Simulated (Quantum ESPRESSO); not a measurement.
# Band extrema and thermoelectric coefficients of K2Se, part 4 of 5

Wanted: the gap, valleys, effective masses and constant-relaxation-time transport of K2Se.

Quantum ESPRESSO 7.5; DFT LDA, scalar-relativistic, plane waves, GBRV ultrasoft pseudopotentials.

So far, gap on the ground-state mesh (eV): step 2 (a first look on a coarse mesh) 1.89; step 3 (relaxation) 2.11. The relaxed cell has a = 7.407 Å (conventional setting).

## 5. Bands over the whole zone

Transport needs the bands over the whole zone. They are solved at fixed density on 14×14×14 points, with empty bands.

The input, nscf.in:

```
 &control
  verbosity = 'high'
    calculation='nscf',
    prefix='x',
    outdir='./tmp',
    pseudo_dir='./pseudo',
 /
 &system
  nbnd = 21
    ibrav=0,
    nat=3,
    ntyp=2,
    ecutwfc=40.0,
    ecutrho=240.0,
    occupations='fixed',
 /
 &electrons
  diago_full_acc = .true.
  diago_thr_init = 1.0d-9
    conv_thr=1.0d-12,
    mixing_beta=0.7,
    electron_maxstep=100,
 /
ATOMIC_SPECIES
 K      39.0983  K.upf
 Se     78.9710  Se.upf
CELL_PARAMETERS angstrom
     0.000000000    3.703401391    3.703401391
     3.703401391    0.000000000    3.703401391
     3.703401391    3.703401391    0.000000000
ATOMIC_POSITIONS crystal
 K      0.250000000   0.250000000   0.250000000
 K      0.750000000   0.750000000   0.750000000
 Se     0.000000000   0.000000000   0.000000000
K_POINTS automatic
 14 14 14 0 0 0
```

Launch:

```sh
OMP_NUM_THREADS=1 mpirun -n 4 pw.x -nk 4 -in nscf.in > nscf.out
```

Output:

```text
[banner, memory and clock lines left out]
Program PWSCF v.7.5

     Atomic positions and unit cell read from directory:
     ./tmp/x.save/

     Message from routine setup:
     using ibrav=0 with symmetry is DISCOURAGED, use correct ibrav instead

     G-vector sticks info

     bravais-lattice index     =            0
     lattice parameter (alat)  =       9.8973  a.u.
     unit-cell volume          =     685.5339 (a.u.)^3
     number of atoms/cell      =            3
     number of atomic types    =            2
     number of electrons       =        24.00
     number of Kohn-Sham states=           21
     kinetic-energy cutoff     =      40.0000  Ry
     charge density cutoff     =     240.0000  Ry
     Exchange-correlation= SLA  PZ   NOGX NOGC
                           (   1   1   0   0   0   0   0)

     celldm(1)=   9.897253  celldm(2)=   0.000000  celldm(3)=   0.000000
     celldm(4)=   0.000000  celldm(5)=   0.000000  celldm(6)=   0.000000

     crystal axes: (cart. coord. in units of alat)
               a(1) = (   0.000000   0.707107   0.707107 )
               a(2) = (   0.707107   0.000000   0.707107 )
               a(3) = (   0.707107   0.707107   0.000000 )

     reciprocal axes: (cart. coord. in units 2 pi/alat)
               b(1) = ( -0.707107  0.707107  0.707107 )
               b(2) = (  0.707107 -0.707107  0.707107 )
               b(3) = (  0.707107  0.707107 -0.707107 )

     PseudoPot. # 1 for K  read from file:
     ./pseudo/K.upf
     Pseudo is Ultrasoft + core correction, Zval =  9.0
     Using radial grid of  841 points,  6 beta functions with:
                l(1) =   0
                l(2) =   0
                l(3) =   1
                l(4) =   1
                l(5) =   2
                l(6) =   2
     Q(r) pseudized with  6 coefficients,  rinner =    1.500   1.500   1.500
                                                       1.500   1.500

     PseudoPot. # 2 for Se read from file:
     ./pseudo/Se.upf
     Pseudo is Ultrasoft + core correction, Zval =  6.0
     Using radial grid of  877 points,  6 beta functions with:
                l(1) =   0
                l(2) =   0
                l(3) =   1
                l(4) =   1
                l(5) =   2
                l(6) =   2
     Q(r) pseudized with  8 coefficients,  rinner =    1.300   1.300   1.300
                                                       1.300   1.300

     atomic species   valence    mass     pseudopotential
     K                 9.00    39.09830     K ( 1.00)
     Se                6.00    78.97100     Se( 1.00)

     48 Sym. Ops., with inversion, found

   Cartesian axes

     site n.     atom                  positions (alat units)
         1        K      tau(   1) = (   0.3535534   0.3535534   0.3535534  )
         2        K      tau(   2) = (   1.0606602   1.0606602   1.0606602  )
         3        Se     tau(   3) = (   0.0000000   0.0000000   0.0000000  )

   Crystallographic axes

     site n.     atom                  positions (cryst. coord.)
         1        K      tau(   1) = (  0.2500000  0.2500000  0.2500000  )
         2        K      tau(   2) = (  0.7500000  0.7500000  0.7500000  )
         3        Se     tau(   3) = (  0.0000000  0.0000000  0.0000000  )

     number of k points=   104
                       cart. coord. in units 2pi/alat
        k(    1) = (   0.0000000   0.0000000   0.0000000), wk =   0.0007289
        k(    2) = (   0.0505076   0.0505076  -0.0505076), wk =   0.0058309
        k(    3) = (   0.1010153   0.1010153  -0.1010153), wk =   0.0058309
        k(    4) = (   0.1515229   0.1515229  -0.1515229), wk =   0.0058309
        k(    5) = (   0.2020305   0.2020305  -0.2020305), wk =   0.0058309
        k(    6) = (   0.2525381   0.2525381  -0.2525381), wk =   0.0058309
        [...]

                       cryst. coord.
        k(    1) = (   0.0000000   0.0000000   0.0000000), wk =   0.0007289
        k(    2) = (   0.0000000   0.0000000   0.0714286), wk =   0.0058309
        k(    3) = (   0.0000000   0.0000000   0.1428571), wk =   0.0058309
        k(    4) = (  -0.0000000  -0.0000000   0.2142857), wk =   0.0058309
        k(    5) = (   0.0000000   0.0000000   0.2857143), wk =   0.0058309
        k(    6) = (   0.0000000   0.0000000   0.3571429), wk =   0.0058309
        [...]

     Dense  grid:    43143 G-vectors     FFT dimensions: (  50,  50,  50)

     Smooth grid:    23409 G-vectors     FFT dimensions: (  40,  40,  40)

     Dynamical RAM for                 wfc:       0.94 MB

     Dynamical RAM for     wfc (w. buffer):       0.94 MB

     Dynamical RAM for           str. fact:       1.32 MB

     Dynamical RAM for           local pot:       0.00 MB

     Dynamical RAM for          nlocal pot:       2.41 MB

     Dynamical RAM for                qrad:       2.49 MB

     Dynamical RAM for          rho,v,vnew:       4.84 MB

     Dynamical RAM for           G-vectors:       2.65 MB

     Dynamical RAM for          h,s,v(r/c):       0.08 MB

     Dynamical RAM for          <psi|beta>:       0.02 MB

     Dynamical RAM for                 psi:       1.88 MB

     Dynamical RAM for                hpsi:       1.88 MB

     Dynamical RAM for                spsi:       1.88 MB

     Dynamical RAM for      wfcinit/wfcrot:       1.89 MB

     Dynamical RAM for           addusdens:      31.43 MB

     The potential is recalculated from file :
     ./tmp/x.save/charge-density

     Starting wfcs are   20 randomized atomic wfcs +    1 random wfcs

     Band Structure Calculation
     Davidson diagonalization with overlap

     Computing kpt #:     1  of    26 on this pool

     Computing kpt #:     2  of    26 on this pool

     Computing kpt #:     3  of    26 on this pool

     Computing kpt #:     4  of    26 on this pool

     Computing kpt #:     5  of    26 on this pool

     Computing kpt #:     6  of    26 on this pool

     Computing kpt #:     7  of    26 on this pool

     Computing kpt #:     8  of    26 on this pool

     Computing kpt #:     9  of    26 on this pool

     Computing kpt #:    10  of    26 on this pool

     Computing kpt #:    11  of    26 on this pool

     Computing kpt #:    12  of    26 on this pool

     Computing kpt #:    13  of    26 on this pool

     Computing kpt #:    14  of    26 on this pool

     Computing kpt #:    15  of    26 on this pool

     Computing kpt #:    16  of    26 on this pool

     Computing kpt #:    17  of    26 on this pool

     Computing kpt #:    18  of    26 on this pool

     Computing kpt #:    19  of    26 on this pool

     Computing kpt #:    20  of    26 on this pool

     Computing kpt #:    21  of    26 on this pool

     Computing kpt #:    22  of    26 on this pool

     Computing kpt #:    23  of    26 on this pool

     Computing kpt #:    24  of    26 on this pool

     Computing kpt #:    25  of    26 on this pool

     Computing kpt #:    26  of    26 on this pool

     ethr =  1.00E-09,  avg # of iterations = 92.3

     End of band structure calculation

          k = 0.0000 0.0000 0.0000 (  2891 PWs)   bands (ev):

   -26.0806 -25.9902  -9.8866  -9.8866  -9.8866  -9.6293  -9.6293  -9.6293
    -7.4448   2.4954   2.4954   2.4954   4.8546   7.8964   7.8964  10.2524
    10.2524  10.2524  10.8191  10.8191  10.8191

          k = 0.0505 0.0505-0.0505 (  2912 PWs)   bands (ev):

   -26.0794 -25.9913  -9.8856  -9.8839  -9.8839  -9.6429  -9.6335  -9.6335
    -7.4290   2.4398   2.5034   2.5034   4.9885   7.9023   7.9023  10.0737
    10.2780  10.2780  10.7377  10.7885  10.7885

          k = 0.1010 0.1010-0.1010 (  2899 PWs)   bands (ev):

   -26.0759 -25.9945  -9.8835  -9.8757  -9.8757  -9.6771  -9.6442  -9.6442
    -7.3860   2.3126   2.5260   2.5260   5.3386   7.9241   7.9241   9.7010
    10.3256  10.3256  10.4466  10.7195  10.7195

          k = 0.1515 0.1515-0.1515 (  2917 PWs)   bands (ev):

   -26.0703 -25.9996  -9.8838  -9.8625  -9.8625  -9.7215  -9.6619  -9.6619
    -7.3270   2.1788   2.5587   2.5587   5.8032   7.9687   7.9687   9.2755
    10.0892  10.3197  10.3197  10.6615  10.6615

     [... levels at further points cut ...]
          k =-0.7071 0.3030-0.0000 (  2946 PWs)   bands (ev):

   -26.0370 -26.0303 -10.1447  -9.9876  -9.8194  -9.7366  -9.5749  -9.5670
    -7.1061   2.1531   2.3594   2.7245   6.1411   8.1562   8.4899   9.1871
     9.6892   9.9208  10.4972  11.0400  11.7979

     highest occupied, lowest unoccupied level (ev):     2.7446    4.8546

     XML data file, pseudopotentials, collected wavefunctions
```

Run time: 53 s. Hardware: 4 MPI ranks of Arm Neoverse V2, shared host; peak memory 0.09 GiB.

This step gave:

| Item | Value |
| --- | --- |
| gap on the band mesh | 2.11 eV |

## 6. Bands along a path

The levels are followed along a path through the zone.

A path through the symmetry points, for the eye.

bands.in, as its differences from nscf.in of step 5:

```diff
@@ -2,3 +2,3 @@
   verbosity = 'high'
-    calculation='nscf',
+    calculation='bands',
     prefix='x',
@@ -34,3 +34,12 @@
  Se     0.000000000   0.000000000   0.000000000
-K_POINTS automatic
- 14 14 14 0 0 0
+K_POINTS crystal
+ 50
+   0.000000000  0.000000000  0.000000000 1
+   0.062500000  0.000000000  0.062500000 1
+   0.125000000  0.000000000  0.125000000 1
+   0.187500000  0.000000000  0.187500000 1
+   0.250000000  0.000000000  0.250000000 1
+   0.312500000  0.000000000  0.312500000 1
+   0.375000000  0.000000000  0.375000000 1
+   0.437500000  0.000000000  0.437500000 1
+      [... 42 more points cut here ...]
```

Launch:

```sh
OMP_NUM_THREADS=1 mpirun -n 4 pw.x -nk 4 -in bands.in > bands.out
```

Output:

```text
[banner, memory and clock lines left out]
Program PWSCF v.7.5

     Atomic positions and unit cell read from directory:
     ./tmp/x.save/

     Message from routine setup:
     using ibrav=0 with symmetry is DISCOURAGED, use correct ibrav instead

     G-vector sticks info

     bravais-lattice index     =            0
     lattice parameter (alat)  =       9.8973  a.u.
     unit-cell volume          =     685.5339 (a.u.)^3
     number of atoms/cell      =            3
     number of atomic types    =            2
     number of electrons       =        24.00
     number of Kohn-Sham states=           21
     kinetic-energy cutoff     =      40.0000  Ry
     charge density cutoff     =     240.0000  Ry
     Exchange-correlation= SLA  PZ   NOGX NOGC
                           (   1   1   0   0   0   0   0)

     celldm(1)=   9.897253  celldm(2)=   0.000000  celldm(3)=   0.000000
     celldm(4)=   0.000000  celldm(5)=   0.000000  celldm(6)=   0.000000

     crystal axes: (cart. coord. in units of alat)
               a(1) = (   0.000000   0.707107   0.707107 )
               a(2) = (   0.707107   0.000000   0.707107 )
               a(3) = (   0.707107   0.707107   0.000000 )

     reciprocal axes: (cart. coord. in units 2 pi/alat)
               b(1) = ( -0.707107  0.707107  0.707107 )
               b(2) = (  0.707107 -0.707107  0.707107 )
               b(3) = (  0.707107  0.707107 -0.707107 )

     PseudoPot. # 1 for K  read from file:
     ./pseudo/K.upf
     Pseudo is Ultrasoft + core correction, Zval =  9.0
     Using radial grid of  841 points,  6 beta functions with:
                l(1) =   0
                l(2) =   0
                l(3) =   1
                l(4) =   1
                l(5) =   2
                l(6) =   2
     Q(r) pseudized with  6 coefficients,  rinner =    1.500   1.500   1.500
                                                       1.500   1.500

     PseudoPot. # 2 for Se read from file:
     ./pseudo/Se.upf
     Pseudo is Ultrasoft + core correction, Zval =  6.0
     Using radial grid of  877 points,  6 beta functions with:
                l(1) =   0
                l(2) =   0
                l(3) =   1
                l(4) =   1
                l(5) =   2
                l(6) =   2
     Q(r) pseudized with  8 coefficients,  rinner =    1.300   1.300   1.300
                                                       1.300   1.300

     atomic species   valence    mass     pseudopotential
     K                 9.00    39.09830     K ( 1.00)
     Se                6.00    78.97100     Se( 1.00)

     48 Sym. Ops., with inversion, found

   Cartesian axes

     site n.     atom                  positions (alat units)
         1        K      tau(   1) = (   0.3535534   0.3535534   0.3535534  )
         2        K      tau(   2) = (   1.0606602   1.0606602   1.0606602  )
         3        Se     tau(   3) = (   0.0000000   0.0000000   0.0000000  )

   Crystallographic axes

     site n.     atom                  positions (cryst. coord.)
         1        K      tau(   1) = (  0.2500000  0.2500000  0.2500000  )
         2        K      tau(   2) = (  0.7500000  0.7500000  0.7500000  )
         3        Se     tau(   3) = (  0.0000000  0.0000000  0.0000000  )

     number of k points=    50
                       cart. coord. in units 2pi/alat
        k(    1) = (   0.0000000   0.0000000   0.0000000), wk =   0.0400000
        k(    2) = (   0.0000000   0.0883883   0.0000000), wk =   0.0400000
        k(    3) = (   0.0000000   0.1767767   0.0000000), wk =   0.0400000
        k(    4) = (  -0.0000000   0.2651650   0.0000000), wk =   0.0400000
        k(    5) = (   0.0000000   0.3535534   0.0000000), wk =   0.0400000
        k(    6) = (   0.0000000   0.4419417  -0.0000000), wk =   0.0400000
        [...]

                       cryst. coord.
        k(    1) = (   0.0000000   0.0000000   0.0000000), wk =   0.0400000
        k(    2) = (   0.0625000   0.0000000   0.0625000), wk =   0.0400000
        k(    3) = (   0.1250000   0.0000000   0.1250000), wk =   0.0400000
        k(    4) = (   0.1875000   0.0000000   0.1875000), wk =   0.0400000
        k(    5) = (   0.2500000   0.0000000   0.2500000), wk =   0.0400000
        k(    6) = (   0.3125000   0.0000000   0.3125000), wk =   0.0400000
        [...]

     Dense  grid:    43143 G-vectors     FFT dimensions: (  50,  50,  50)

     Smooth grid:    23409 G-vectors     FFT dimensions: (  40,  40,  40)

     Dynamical RAM for                 wfc:       0.94 MB

     Dynamical RAM for     wfc (w. buffer):       0.94 MB

     Dynamical RAM for           str. fact:       1.32 MB

     Dynamical RAM for           local pot:       0.00 MB

     Dynamical RAM for          nlocal pot:       2.41 MB

     Dynamical RAM for                qrad:       2.49 MB

     Dynamical RAM for          rho,v,vnew:       4.84 MB

     Dynamical RAM for           G-vectors:       2.65 MB

     Dynamical RAM for          h,s,v(r/c):       0.08 MB

     Dynamical RAM for          <psi|beta>:       0.02 MB

     Dynamical RAM for                 psi:       1.88 MB

     Dynamical RAM for                hpsi:       1.88 MB

     Dynamical RAM for                spsi:       1.88 MB

     Dynamical RAM for      wfcinit/wfcrot:       1.89 MB

     Dynamical RAM for           addusdens:      31.43 MB

     The potential is recalculated from file :
     ./tmp/x.save/charge-density

     Starting wfcs are   20 randomized atomic wfcs +    1 random wfcs

     Band Structure Calculation
     Davidson diagonalization with overlap

     Computing kpt #:     1  of    13 on this pool

     Computing kpt #:     2  of    13 on this pool

     Computing kpt #:     3  of    13 on this pool

     Computing kpt #:     4  of    13 on this pool

     Computing kpt #:     5  of    13 on this pool

     Computing kpt #:     6  of    13 on this pool

     Computing kpt #:     7  of    13 on this pool

     Computing kpt #:     8  of    13 on this pool

     Computing kpt #:     9  of    13 on this pool

     Computing kpt #:    10  of    13 on this pool

     Computing kpt #:    11  of    13 on this pool

     Computing kpt #:    12  of    13 on this pool

     Computing kpt #:    13  of    13 on this pool

     ethr =  1.00E-09,  avg # of iterations = 90.4

     End of band structure calculation

          k = 0.0000 0.0000 0.0000 (  2891 PWs)   bands (ev):

   -26.0806 -25.9902  -9.8866  -9.8866  -9.8866  -9.6293  -9.6293  -9.6293
    -7.4448   2.4954   2.4954   2.4954   4.8546   7.8964   7.8964  10.2524
    10.2524  10.2524  10.8191  10.8191  10.8191

          k = 0.0000 0.0884 0.0000 (  2906 PWs)   bands (ev):

   -26.0794 -25.9913  -9.8894  -9.8894  -9.8744  -9.6537  -9.6281  -9.6281
    -7.4287   2.4347   2.5055   2.5055   4.9918   7.8741   7.9272  10.1863
    10.2186  10.2186  10.6147  10.8565  10.8565

          k = 0.0000 0.1768 0.0000 (  2902 PWs)   bands (ev):

   -26.0759 -25.9944  -9.8972  -9.8972  -9.8393  -9.7202  -9.6235  -9.6235
    -7.3848   2.2921   2.5339   2.5339   5.3563   7.7792   8.0182  10.0923
    10.1112  10.1489  10.1489  10.9255  10.9255

          k =-0.0000 0.2652 0.0000 (  2894 PWs)   bands (ev):

   -26.0708 -25.9990  -9.9087  -9.9087  -9.8146  -9.7867  -9.6165  -9.6165
    -7.3238   2.1335   2.5758   2.5758   5.8481   7.5926   8.1648   9.4958
    10.0849  10.0849  10.1372  10.9576  10.9576

     [... levels at further points cut ...]
          k = 0.0000 0.7071 0.0000 (  2954 PWs)   bands (ev):

   -26.0486 -26.0186 -10.1695  -9.9597  -9.9597  -9.5880  -9.5880  -9.5546
    -7.1096   1.8089   2.7446   2.7446   5.9177   7.6571   9.0430   9.6242
    10.0677  10.0677  10.4206  10.6607  10.6607

     XML data file, pseudopotentials, collected wavefunctions
```

The job ended after 26 s (4 MPI ranks; peak memory 0.09 GiB; 1.8 min of CPU time).

The electronic bands at the labelled points (eV, zero at the Fermi or highest occupied level of the dense run; v1 is the highest filled band, c1 the lowest empty one):

```tsv
point	v3	v2	v1	c1	c2	c3	c4
Γ	-0.25	-0.25	-0.25	2.11	5.15	5.15	7.51
halfway	-0.75	-0.12	-0.12	3.55	4.72	5.61	6.15
X	-0.94	0.00	0.00	3.17	4.91	6.30	6.88
halfway	-0.87	-0.08	0.00	3.24	5.00	6.33	6.64
U	-0.70	-0.27	-0.02	3.43	5.17	6.33	6.41
jump to K	-0.70	-0.27	-0.02	3.43	5.17	6.33	6.41
halfway	-0.65	-0.20	-0.14	3.69	5.09	5.24	6.56
Γ	-0.25	-0.25	-0.25	2.11	5.15	5.15	7.51
halfway	-0.62	-0.17	-0.17	3.30	5.26	5.26	6.30
L	-0.78	-0.09	-0.09	4.67	4.70	5.49	5.49
halfway	-0.64	-0.30	-0.05	3.86	5.23	5.80	5.83
W	-0.49	-0.49	-0.02	3.41	5.57	5.57	6.40
halfway	-0.81	-0.15	-0.01	3.28	5.09	6.18	6.69
X	-0.94	0.00	0.00	3.17	4.91	6.30	6.88
```

The electronic bands as a text plot (rows in eV, shown from -0.9 to 6.8 only):

```
    6.7 |    +        ++++ ++++++++        +                ++++
    6.3 |          +++++++++++++            +           ++++  +++
    6.0 |     ++  +        +                 ++        +    ++
    5.7 |     +++++         ++                    ++++++++++
    5.4 |  +++    +        +  +++           ++++++++  +++  ++
    5.1 |++++   ++ ++++++++ ++++++++++++++++    +    +       ++++
    4.7 |    +++                                 ++++
    4.4 |                                       + +++
    4.1 |                     ++               +     +
    3.8 |       ++         +++  +            ++       ++
    3.4 |     ++  +     +++                 +           ++++++
    3.1 |    +     +++++         ++                           +++
    2.8 |                          ++      +
    2.5 |  ++                            ++
    2.1 |++                          ++++
    1.8 |
    1.5 |
    1.2 |
    0.8 |
    0.5 |
    0.2 |
   -0.1 |********************************************************
   -0.5 | ****             ***   *****  ****          *******
   -0.8 |     *************   ***           ***********     *****
         Γ           X  U|K            Γ         L        W     X
```

The path shows an indirect gap of 2.11 eV (valence top at X, conduction bottom at Γ). The least direct gap is 2.36 eV.

(Continued in part 5 of 5.)

[Launcher and loader lines and one remark on files are left out of these logs.]

[Logs are printed without paths, hosts, clocks, repeated set-up lines and the standing remarks that a program may print on its own settings, such as how far it seeks lower states.]

[Hosts, paths, dates, database ids (printed as entryN), source tags and the programs' standing remarks are cut or masked in the printed files.]
